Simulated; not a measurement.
**Angle-resolved view of the (211) face of bcc Ba (8-atom slab)**

Aim: the bands that angle-resolved photoemission would see on the (211) face of bcc Ba (8-atom slab), and the vacuum level. Spin–orbit coupling is left out of the bands unless a step names it.

Program: an electronic-structure code. Level of theory: DFT, PBE, plane-wave PAW, default files, scalar-relativistic. Results are calculated unless marked as measured.

The database entry behind the starting cell differs from later determinations by our own check (0.1 to 0.3 % short, probably kX units), so it need not match the best structure at ambient conditions.

## (1) Starting point

It takes space group Im-3m (No. 229, cubic). Conventional cell: a = 5.013 Å, b = 5.013 Å, c = 5.013 Å, α = 90.00°, β = 90.00°, γ = 90.00°. Nearest to Ba lie 8 Ba at 4.34 Å.

## (2) The crystal that the slab is cut from

The crystal itself, as given and without relaxation, is the reference for what the surface changes.

The input, input.yaml:

```yaml
crystal:
  lattice:
    - [-2.5065, 2.5065, 2.5065]
    - [2.5065, -2.5065, 2.5065]
    - [2.5065, 2.5065, -2.5065]
  atoms:
    - { symbol: Ba, position: [0.0, 0.0, 0.0] }
kpoints:
  mp_grid: { grid: [12, 12, 12] }
scf:
  occupations: { method: fermi_dirac, width: 0.05 }
  n_extra_bands: 12
hamiltonian:
  xc: pbe
  pseudopotentials: { kind: paw }
output:
  forces: true
  stress: true
  efg: { contact_densities: true }
  dos:
    projected: true
    de: 0.05
    e_range: [-30, 12]
    nscf_kmesh: { grid: [16, 16, 16] }
```

On the command line:

```bash
$ dft run input.yaml --threads 4 --pin off --max-ram 12288MiB --backend cpu --events-out ev --progress --plain --runs-dir out
```

Numbers of over 12 decimals in the logs are rounded to 6 here.

What it wrote:

```text
scf.n_extra_bands = 12 over 5 filled bands (N_el = 10.0): the run solves 17 bands
Ba: output.efg is read without spin–orbit coupling, which moves field gradients at and beside such atoms by some per cent and up to a factor of two; PAW files take it under magnetization.noncollinear and magnetization.spin_orbit
Engine: dft, aarch64-unknown-linux-gnu
Pseudopotentials: kind: paw
Pseudopotential: Ba, paw, valence charge 10, recommended cutoff 420 eV (normal), Ba.paw
Functional definition: PBE
  parameter kappa = 0.804
  parameter beta = 0.066725
  exchange = pbe_x(kappa = kappa, mu = beta*pi^2/3)
  correlation = pbe_c(beta = beta)
Crystal: 1 atoms, lattice volume = 62.989 Å³
Basis set: ecut = 420 eV, 1253 PW (Γ), exchange–correlation on 60×60×60 points (8 copies of the dense FFT grid, shifted against one another)
Bands: 17, of which v1, the nominal top of the filled ones, is band 5 counted from 1 (4 counted from 0)
Symmetry: 48 space group operations
Space group: Im-3m (ITA 229), of the structure as read, at distance tolerance 4.0e-5 Å
k-points: 72 of 1728
Non-local potential: Ba, projectors of the file, l = 0: 3, l = 1: 2, l = 2: 2, l = 3: 2
PAW form: soft (Blöchl's): semilocal exchange-correlation on the pseudo side does not see the compensation charge
PAW one-centre angular grid: Ba, 194 points (default); XC on 64 Gauss nodes
Initial density: superposition of atomic densities (neutral atoms: chi_scale 0, normalization atom), corrected by the library's trained network
Initial wavefunctions: pseudopotential atomic-orbital guess
Functional: x = pbe(κ = 0.804, μ = 0.219515), c = pbe(β = 0.066725)
SCF iter   1: F=—  HF=-5949.544987 eV  |F-HF|=—  |Δ(HF+E_count)|=         —  Δρ=1.01e-3  dr2=9.85e-4  ethr=1.77e-3  ⟨swp⟩=6.8  Hψ=9298  notcnv=0  defer=128
preconditioner: auto → Kerker (q_TF=auto, 2.008 Å⁻¹)  [metal: Δε(μ)=0.032 eV  Ē_g=5.539 eV  σ=0.050 eV  W_gap=0.16  n_scr=12 (ndim 8)  ℏωp=6.6 eV  f_vac=0.000  D(μ)=1.29/eV (n_scr^D=12)]
SCF iter   2: F=—  HF=-5949.545134 eV  |F-HF|=—  |Δ(HF+E_count)|=   1.47e-4  Δρ=6.93e-4  dr2=4.84e-4  ethr=9.85e-6  ⟨swp⟩=2.3  Hψ=2045  notcnv=0  defer=250
SCF iter   3: F=—  HF=-5949.545139 eV  |F-HF|=—  |Δ(HF+E_count)|=   4.26e-6  Δρ=1.10e-4  dr2=9.02e-6  ethr=4.84e-6  ⟨swp⟩=2.9  Hψ=1167  notcnv=0  defer=250
SCF iter   4: F=—  HF=-5949.545140 eV  |F-HF|=—  |Δ(HF+E_count)|=   1.19e-6  Δρ=5.18e-5  dr2=1.12e-6  ethr=9.02e-8  ⟨swp⟩=2.0  Hψ=1117  notcnv=0  defer=250
iter 5 did not close the SCF: its close was put off for the readings that it lacked (scf_convergence_deferred on its scf_iter line)
SCF iter   5: F=-5949.545141 eV  HF=-5949.545141 eV  |F-HF|=2.91e-8  |Δ(HF+E_count)|=   1.04e-6  Δρ=6.89e-6  dr2=3.04e-8  ethr=1.12e-8  ⟨swp⟩=2.9  Hψ=1200  notcnv=0  defer=250
SCF iter   6: F=-5949.545141 eV  HF=-5949.545141 eV  |F-HF|=1.67e-9  |Δ(HF+E_count)|=   3.16e-8  Δρ=1.38e-6  dr2=1.44e-9  ethr=3.04e-10  ⟨swp⟩=7.0  Hψ=7452  notcnv=0
SCF 1 converged in 6 iterations: F = -5949.545141 eV  dr2 = 1.44e-9
  greatest PAW one-centre occupation: 0.959 electrons in one spin orbital (limit 2), on the Ba atom at site 0 (counted from 0), in its partial waves of l = 0
NSCF: frozen V_eff on 145 k-points
SCF converged after 6 iterations
Free energy (F): -5949.545141 eV
Harris-Foulkes:  -5949.545141 eV  (|F-HF|=1.67e-9)
Internal energy: -5949.534548 eV  (E = F + TS)
E sigma→0 (E₀):  -5949.539845 eV
Entropy (-TS):   -0.010593 eV (-10.593 meV/atom)
Fermi energy:    5.832746 eV
--- Per-component energies (eV) ---
  E_band       = -84.883850
  E_kinetic    = 166.388448
  E_local      = -376.990682  (includes V_loc(G=0)·N_el)
  E_nonlocal   = 57.096323
  E_hartree    = 118.978069
  E_xc         = -166.502491
  E_vxc        = -133.566693  (∫ρ·V_xc dr)
  E_paw        = -5225.826461  (= ΣΔE_a)
  E_vpaw       = -35.767501  (= ΣTr[D̂ρ^β])
  E_aug_tail   = -0.000002  (compensation charges beyond the density's cutoff)
  E_ewald      = -522.677753
  E_smearing   = -0.010593  (= −TS)
  E_closure    = 0.000000  (closes the sum)
  Σ components = -5949.545141   (vs F -5949.545141, Δ=0.00e0)
--- Forces (eV/Å), atoms counted from 1 ---
  atom   1  Ba     0.00000000    -0.00000000    -0.00000000
  max |Σ_I F_I| component: 3.70e-32 eV/Å
--- Stress (GPa, compression-positive) ---
        0.038890       0.000000      -0.000000
       -0.000000       0.038890      -0.000000
        0.000000       0.000000       0.038890
  P = ⅓ Tr σ = 0.0389 GPa (0.389 kbar)
--- PAW observables at the nuclei: V_zz in 10²¹ V/m², potentials from the cell's mean, atoms counted from 1 ---
  atom   1  Ba V_zz =    -0.000000   η = 0.0000   by run symmetry: forbidden
            electrostatic potential = -9618.601009 V   contact ρ = 2065512.012695 e/Å³
--- Band table (eV; the first three rows and the last of 72) ---
  k-point 0: bands = [... 1 lower, -7.9828, -7.9828, -7.9828, 3.0947, 7.6737, 7.6737, 7.6737, 9.0741, ... 8 higher]
  k-point 1: bands = [... 1 lower, -8.0160, -7.9930, -7.9830, 3.2246, 7.5603, 7.6064, 7.7987, 8.8673, ... 8 higher]
  k-point 2: bands = [... 1 lower, -8.1046, -8.0206, -7.9836, 3.5888, 7.2944, 7.3352, 8.1668, 8.7022, ... 8 higher]
  k-point 71: bands = [... 1 lower, -8.3023, -8.3023, -8.3023, 5.2970, 5.2970, 9.8619, 9.8619, 9.8619, ... 8 higher]
```

Run time: 3.1 s. Hardware: 4 threads of Arm Neoverse V1, shared host; peak memory 0.41 GiB; 9.5 s of CPU time.

This step gave:

| Property | Result |
| --- | --- |
| free energy | -5949.5451 eV |
| energy at zero smearing | -5949.5398 eV |
| smearing term TS | 0.01059 eV |
| Fermi energy | 5.833 eV |
| symmetry operations | 48 |
| pressure | 0.03889 GPa |
| zero of energy | Fermi level |
| share of occupied states in no projected shell | 0.0594 of the occupied states in the window |
| DOS at the Fermi level | 1.199 states/eV/cell |

The spectra weight each projected shell by its atomic cross section (Dirac–Hartree–Slater) and angular factor, for linear light with the analyser at 30° from the polarisation. Broadening, on top of any smearing of the DOS itself: a Gaussian of 0.3 eV and a Lorentzian of 0.1 eV plus 0.08 times the binding energy (full widths), Fermi edge at 300 K. Curves are cut 10 eV under the photon energy, above any shell that the free atom's threshold puts out of reach, or at the lower edge of the window: 11.2 eV at 21.2 eV, 30 eV at 60 eV, 30 eV at 100 eV, 30 eV at 1486.7 eV and 30 eV at 5414.7 eV. Dipole terms alone, which is rough above 3 keV; no background, satellites or final-state effects.

Share of each shell in the spectrum's area (%), by photon energy:

```
 shell  21.2 eV  60 eV  100 eV  1486.7 eV  5414.7 eV
 Ba 5s      0.0   15.7    41.5       21.0       27.4
 Ba 6s      2.3    3.1     5.1        1.9        2.4
 Ba 5p      0.0   74.2    52.0       74.8       69.5
Ba 5d*     97.4    7.0     1.3        2.3        0.7
```

At the Fermi level the DOS is 1.20 states/eV a cell.

## (3) Relaxing the atoms

System of this step: Ba. The cell holds 8 atoms: 8 Ba. Cell: a = 8.313 Å, b = 11.209 Å, c = 30.326 Å, α = 90.0°, β = 90.0°, γ = 160.7°. It derives from Ba. How the cell was made: stoichiometric; both faces alike. Regions: L1, 1 atom (1 Ba); L2, 1 atom (1 Ba); L3, 1 atom (1 Ba); mid, 2 atoms (2 Ba); rest, 3 atoms (3 Ba). Vacuum lies along c.

Levels and vacuum steps follow bond lengths, so the atoms are relaxed first. 2 atoms are held to stand for the bulk.

The input, input.yaml:

```yaml
crystal:
  lattice:
    - [8.313120037, 0.0, 0.0]
    - [-10.5803345926, 3.7023458657, 0.0]
    - [0.0, 0.0, 30.3258407607]
  atoms:
    - { symbol: Ba, position: [0.083333333, 0.083333333, 0.736198575] }
    - { symbol: Ba, position: [0.75, 0.25, 0.668713268] }
    - { symbol: Ba, position: [0.416666667, 0.416666667, 0.601227961] }
    - { symbol: Ba, position: [0.083333333, 0.583333333, 0.533742654] }
    - { symbol: Ba, position: [0.75, 0.75, 0.466257346] }
    - { symbol: Ba, position: [0.416666667, 0.916666667, 0.398772039] }
    - { symbol: Ba, position: [0.083333333, 0.083333333, 0.331286732] }
    - { symbol: Ba, position: [0.75, 0.25, 0.263801425] }
kpoints:
  mp_grid: { grid: [12, 12, 1] }
scf:
  occupations: { method: fermi_dirac, width: 0.05 }
  n_extra_bands: 8
hamiltonian:
  xc: pbe
  pseudopotentials: { kind: paw }
output:
  forces: true
  write_potential: true
  volumetric_format: []
relax:
  f_tol: 0.03
  max_steps: 45
  constraints: [{ sites: [3, 4] }]
```

What it wrote:

```text
basis.fft_grid_basis auto: the FFT boxes are laid along the combinations [[1, 1, 0], [-2, -1, 0], [0, 0, 1]] of the cell's own vectors, 4.341, 7.089 and 30.326 Å long. The dense box has 30×48×216 points. Along the cell's own vectors, as sized, it would have 60×75×216, 3.12 times as many. basis.fft_grid_basis: typed keeps the cell's own vectors: state it where this run's energies or levels are differenced outside the  [...]
[...]
Crystal: 8 atoms, lattice volume = 933.370 Å³
Basis set: ecut = 420 eV, 18233 PW (Γ), FFT grids on a1+a2, −2a1−a2, a3, exchange–correlation on 60×96×432 points (8 copies of the dense FFT grid, shifted against one another)
Bands: 48, of which v1, the nominal top of the filled ones, is band 40 counted from 1 (39 counted from 0)
Symmetry: 4 space group operations
[...]
k-points: 49 of 144
[...]
SCF iter   1: F=—  HF=-47594.869767 eV  |F-HF|=—  |Δ(HF+E_count)|=         —  Δρ=1.16e-3  dr2=2.39e-1  ethr=1.77e-3  ⟨swp⟩=19.2  Hψ=17807  notcnv=0
[...]
SCF iter   6: F=-47594.869102 eV  HF=-47594.869104 eV  |F-HF|=1.50e-6  |Δ(HF+E_count)|=   1.09e-6  Δρ=7.30e-6  dr2=3.10e-6  ethr=2.08e-8  ⟨swp⟩=14.6  Hψ=26623  notcnv=0
SCF 1 converged in 6 iterations: F = -47594.869102 eV  dr2 = 3.10e-6
[...]
relax step   1: F+E_penalty+E_count = -47594.86910250 eV  Δ(F+E_penalty+E_count) = +0.000e0 eV  max|allowed force component| = 1.194e-1 eV/Å  Δτ_max = 0.0000 Å  (6 SCF iters, dr2 threshold 2.25e-5 eV, accepted)
[...]
iter 1 solved again at ethr=7.70e-6 eV; its pass at ethr=3.10e-3 eV (dr2=6.16e-3 eV) is discarded
[...]
SCF iter   7: F=-47594.893459 eV  HF=-47594.893459 eV  |F-HF|=2.23e-9  |Δ(HF+E_count)|=   1.73e-8  Δρ=1.08e-6  dr2=1.99e-8  ethr=1.25e-10  ⟨swp⟩=14.3  Hψ=20568  notcnv=0
SCF 2 converged in 7 iterations: F = -47594.893459 eV  dr2 = 1.99e-8
[...]
relax step   2: F+E_penalty+E_count = -47594.89345945 eV  Δ(F+E_penalty+E_count) = -2.436e-2 eV  max|allowed force component| = 9.571e-2 eV/Å  Δτ_max = 0.0527 Å  (7 SCF iters, accepted)
SCF iter   1: F=—  HF=-47594.925360 eV  |F-HF|=—  |Δ(HF+E_count)|=         —  Δρ=1.43e-3  dr2=8.03e-2  ethr=1.44e-3  ⟨swp⟩=8.2  Hψ=7377  notcnv=0
[...]
SCF iter   8: F=-47594.929970 eV  HF=-47594.929970 eV  |F-HF|=6.19e-8  |Δ(HF+E_count)|=   1.13e-8  Δρ=1.52e-6  dr2=7.85e-8  ethr=1.25e-10  ⟨swp⟩=12.3  Hψ=19261  notcnv=0
SCF 3 converged in 8 iterations: F = -47594.929970 eV  dr2 = 7.85e-8
relax step   3: F+E_penalty+E_count = -47594.92996950 eV  Δ(F+E_penalty+E_count) = -3.651e-2 eV  max|allowed force component| = 9.971e-3 eV/Å  Δτ_max = 0.1944 Å  (8 SCF iters, accepted)
NSCF: frozen V_eff on 49 k-points
the band table was solved once a step of the walk had ended and its energy, with any forces and stress, was formed, with the checks that follow a solve (13920 applications of the Hamiltonian). They found nothing against the state; the energy, forces and stress were not computed again (output.eigenvalues in the input reference)
WARN: The output density's exchange-correlation potential varies sharply where the density is thin. Do not read a vacuum level from v_tot or v_xc, or from such a field of the output density. On a cell that repeats whose density bears no net charge and no dipole along the vacuum's axis use v_es (v_loc + v_h of the components); under efield.dipole_correction with no amplitude use v_es + v_field, which holds any externa [...]
SCF converged after 8 iterations
Free energy (F): -47594.929970 eV
[...]
Internal energy: -47594.834777 eV  (E = F + TS)
E sigma→0 (E₀):  -47594.882373 eV
Entropy (-TS):   -0.095192 eV (-11.899 meV/atom)
Fermi energy:    2.154454 eV
[...]
--- Forces (eV/Å), atoms counted from 1 ---
  atom   1  Ba     0.00564413    -0.00921682     0.00023726
  atom   2  Ba    -0.00610592     0.00997092    -0.00330448
  atom   3  Ba    -0.00137333     0.00224264    -0.00857446
  atom   4  Ba     0.00131069    -0.00214035     0.03487349
  atom   5  Ba    -0.00131069     0.00214035    -0.03487349
  atom   6  Ba     0.00137333    -0.00224264     0.00857446
  atom   7  Ba     0.00610592    -0.00997092     0.00330448
  atom   8  Ba    -0.00564413     0.00921682    -0.00023726
  max |Σ_I F_I| component: 1.73e-18 eV/Å
--- Band table (eV; the first three rows and the last of 49) ---
  k-point 0: bands = [... 36 lower, 1.4150, 1.6205, 1.8655, 1.9972, 2.4605, 2.6009, 2.6347, 2.6921, ... 4 higher]
  k-point 1: bands = [... 36 lower, 1.4796, 1.6894, 1.9035, 2.0470, 2.3995, 2.5428, 2.6536, 2.6657, ... 4 higher]
  k-point 2: bands = [... 36 lower, 1.6379, 1.8453, 1.9702, 2.1097, 2.3881, 2.4256, 2.5921, 2.6684, ... 4 higher]
  k-point 48: bands = [... 36 lower, 1.0844, 1.0844, 1.2531, 1.2531, 2.3477, 2.3477, 2.8554, 2.8554, ... 4 higher]
--- Relaxed structure (3 steps of the walk, 3 accepted, 0 SCFs on fresh bases) ---
  F+E_penalty+E_count = -47594.92996950 eV   max|allowed force component| = 9.971e-3 eV/Å
  atoms:
    - { symbol: Ba, position: [0.126921, 0.126921, 0.732696] }
    - { symbol: Ba, position: [0.693319, 0.193319, 0.668309] }
    - { symbol: Ba, position: [0.421281, 0.421281, 0.600780] }
    - { symbol: Ba, position: [0.083333, 0.583333, 0.533742654] }
    - { symbol: Ba, position: [0.750000, 0.750000, 0.466257] }
    - { symbol: Ba, position: [0.412052, 0.912052, 0.399220] }
    - { symbol: Ba, position: [0.140014, 0.140014, 0.331691] }
    - { symbol: Ba, position: [0.706413, 0.206413, 0.267304] }
```

It took 2.2 min on 4 threads; peak memory 2.4 GiB; 8.8 min of CPU time.

Relaxation path:

```
step  energy less that of the first step (eV)  largest force component (eV/Å)
   1                                   0.0000                          0.1194
   2                                  -0.0244                          0.0957
   3                                  -0.0609                          0.0100
```

The run keeps the 4 symmetry operations that it works with, so distortions that break them were not tested.

The atoms that moved most (Å):

```
atom      dx      dy      dz  length
 Ba7  -0.129   0.210   0.012   0.246
 Ba2   0.129  -0.210  -0.012   0.246
 Ba1  -0.099   0.161  -0.106   0.217
 Ba8   0.099  -0.161   0.106   0.217
 Ba6   0.010  -0.017   0.014   0.024
 Ba3  -0.010   0.017  -0.014   0.024
```

The relaxed structure:

```cif
data_structure
_symmetry_space_group_name_H-M 'P 1'
_symmetry_Int_Tables_number 1
_cell_length_a 8.3131
_cell_length_b 11.2094
_cell_length_c 30.3258
_cell_angle_alpha 90.000
_cell_angle_beta 90.000
_cell_angle_gamma 160.714
_cell_volume 933.37
loop_
_atom_site_label
_atom_site_type_symbol
_atom_site_fract_x
_atom_site_fract_y
_atom_site_fract_z
_atom_site_occupancy
Ba1 Ba 0.12692 0.12692 0.73270 1
Ba2 Ba 0.69332 0.19332 0.66831 1
Ba3 Ba 0.42128 0.42128 0.60078 1
Ba4 Ba 0.08333 0.58333 0.53374 1
Ba5 Ba 0.75000 0.75000 0.46626 1
Ba6 Ba 0.41205 0.91205 0.39922 1
Ba7 Ba 0.14001 0.14001 0.33169 1
Ba8 Ba 0.70641 0.20641 0.26730 1
```

This step gave:

* free energy: -47594.9300 eV
* energy at zero smearing: -47594.8824 eV
* smearing term TS: 0.09519 eV
* Fermi energy: 2.154 eV
* symmetry operations: 4
* work function, upper face: 2.353 eV
* work function, lower face: 2.353 eV

The relaxation ends 7.6 meV an atom lower, with a largest force component of 0.0100 eV/Å on the free atoms.

[end of part 1 of 4]

[Logs are printed without paths, hosts, clocks, repeated set-up lines and the standing remarks that a program may print on its own settings, such as how far it seeks lower states.]

[Hosts, paths, dates, database ids (printed as entryN), source tags and the programs' standing remarks are cut or masked in the printed files.]

[Maps of the electrostatic potential energy from the program leave out the sawtooth potential of an applied field or a dipole correction, so their vacuum need not be flat; work functions include it.]
